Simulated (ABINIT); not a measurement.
LiTaO3 (R3c), treated twice.

Symmetry: R3c, No. 161, trigonal system. Conventional cell: a = 5.154 Å, b = 5.154 Å, c = 13.783 Å, α = 90.00°, β = 90.00°, γ = 120.00°. Nearest to Li lie 6 O at 2.04 to 2.31 Å. Nearest to Ta lie 6 O at 1.91 to 2.07 Å. Nearest to O lie 2 Ta at 1.91 to 2.07 Å and 2 Li at 2.04 to 2.31 Å. Farther neighbours and most contacts between anions are not listed.

```
Li Ta O
1.0
     2.57700    1.48783    4.59433
    -2.57700    1.48783    4.59433
     0.00000   -2.97566    4.59433
Li Ta O
2 2 6
Direct
  0.28080 0.28080 0.28080
  0.78080 0.78080 0.78080
  0.00090 0.00090 0.00090
  0.50090 0.50090 0.50090
  0.11927 0.36370 0.72643
  0.72643 0.11927 0.36370
  0.36370 0.72643 0.11927
  0.22643 0.86370 0.61927
  0.86370 0.61927 0.22643
  0.61927 0.22643 0.86370
```

The cell and positions come from the Crystallography Open Database and are kept as given unless a step says otherwise. Spin-orbit coupling is left out unless a run names it.

The first (ABINIT, G0W0 on LDA, norm-conserving files, 2×2×2 mesh, 199 bands, screening to 106.1 eV, Godby-Needs plasmon pole) moved the gap on the mesh from 3.82 eV to 5.69 eV.

Q: What gap does the second give (ABINIT, G0W0 on LDA, norm-conserving files, 2×2×2 mesh, 199 bands, screening to 106.1 eV, contour deformation)?

5.66 eV, that is −0.03 eV from the first. These two treatments agree here; that need not hold for other pole counts or grids.

The 2×2×2 mesh is coarse for this cell, which bears on the long-range parts of exchange and screening.

The many-body steps are scalar-relativistic: spin-orbit coupling is not in them.

Wall times in the study that this comes from, which may hold more runs than are used here (ABINIT, LDA, LiTaO3, 10 atoms, cutoff 36 Ha), all on 4 MPI ranks of Arm Neoverse V1, shared host:

| run | k-mesh | bands | screening cutoff | frequencies | wall time |
| --- | --- | --- | --- | --- | --- |
| SCF | 6×6×6 | – | – | – | 3.3 min |
| states at fixed density | 2×2×2 | 217 | – | – | 88 s |
| screening | 2×2×2 | 199 | 3.9 Ha | plasmon pole | 87 s |
| G0W0 self-energy | 2×2×2 | 199 | 3.9 Ha | plasmon pole | 1.9 min |
| screening | 2×2×2 | 199 | 3.9 Ha | – | 98 s |
| G0W0 self-energy | 2×2×2 | 199 | 3.9 Ha | contour deformation | 81 s |

Each time is that of one step. Some steps read the files of earlier runs, which need not all be listed here.

[Paths, hosts, dates, memory and timing lines, banners, echoed tables and standing remarks are left out of the program output.]

[Logs are printed without paths, hosts, clocks, repeated set-up lines and the standing remarks that a program may print on its own settings, such as how far it seeks lower states.]

[Runs of the session that timed out or met a known fault of the program may be left out.]

[Hosts, paths, dates, database ids (printed as entryN), source tags and the programs' standing remarks are cut or masked in the printed files.]

[G0W0 gaps are taken among the corrected bands and points alone; a level outside them can change the order at an edge.]

[Where the unnamed code stands beside ABINIT at settings called matched, ABINIT's density can come from a denser mesh and the files from another edition; pairs whose starting gaps differed by over 0.03 eV were left out, so agreement reads better than it is.]
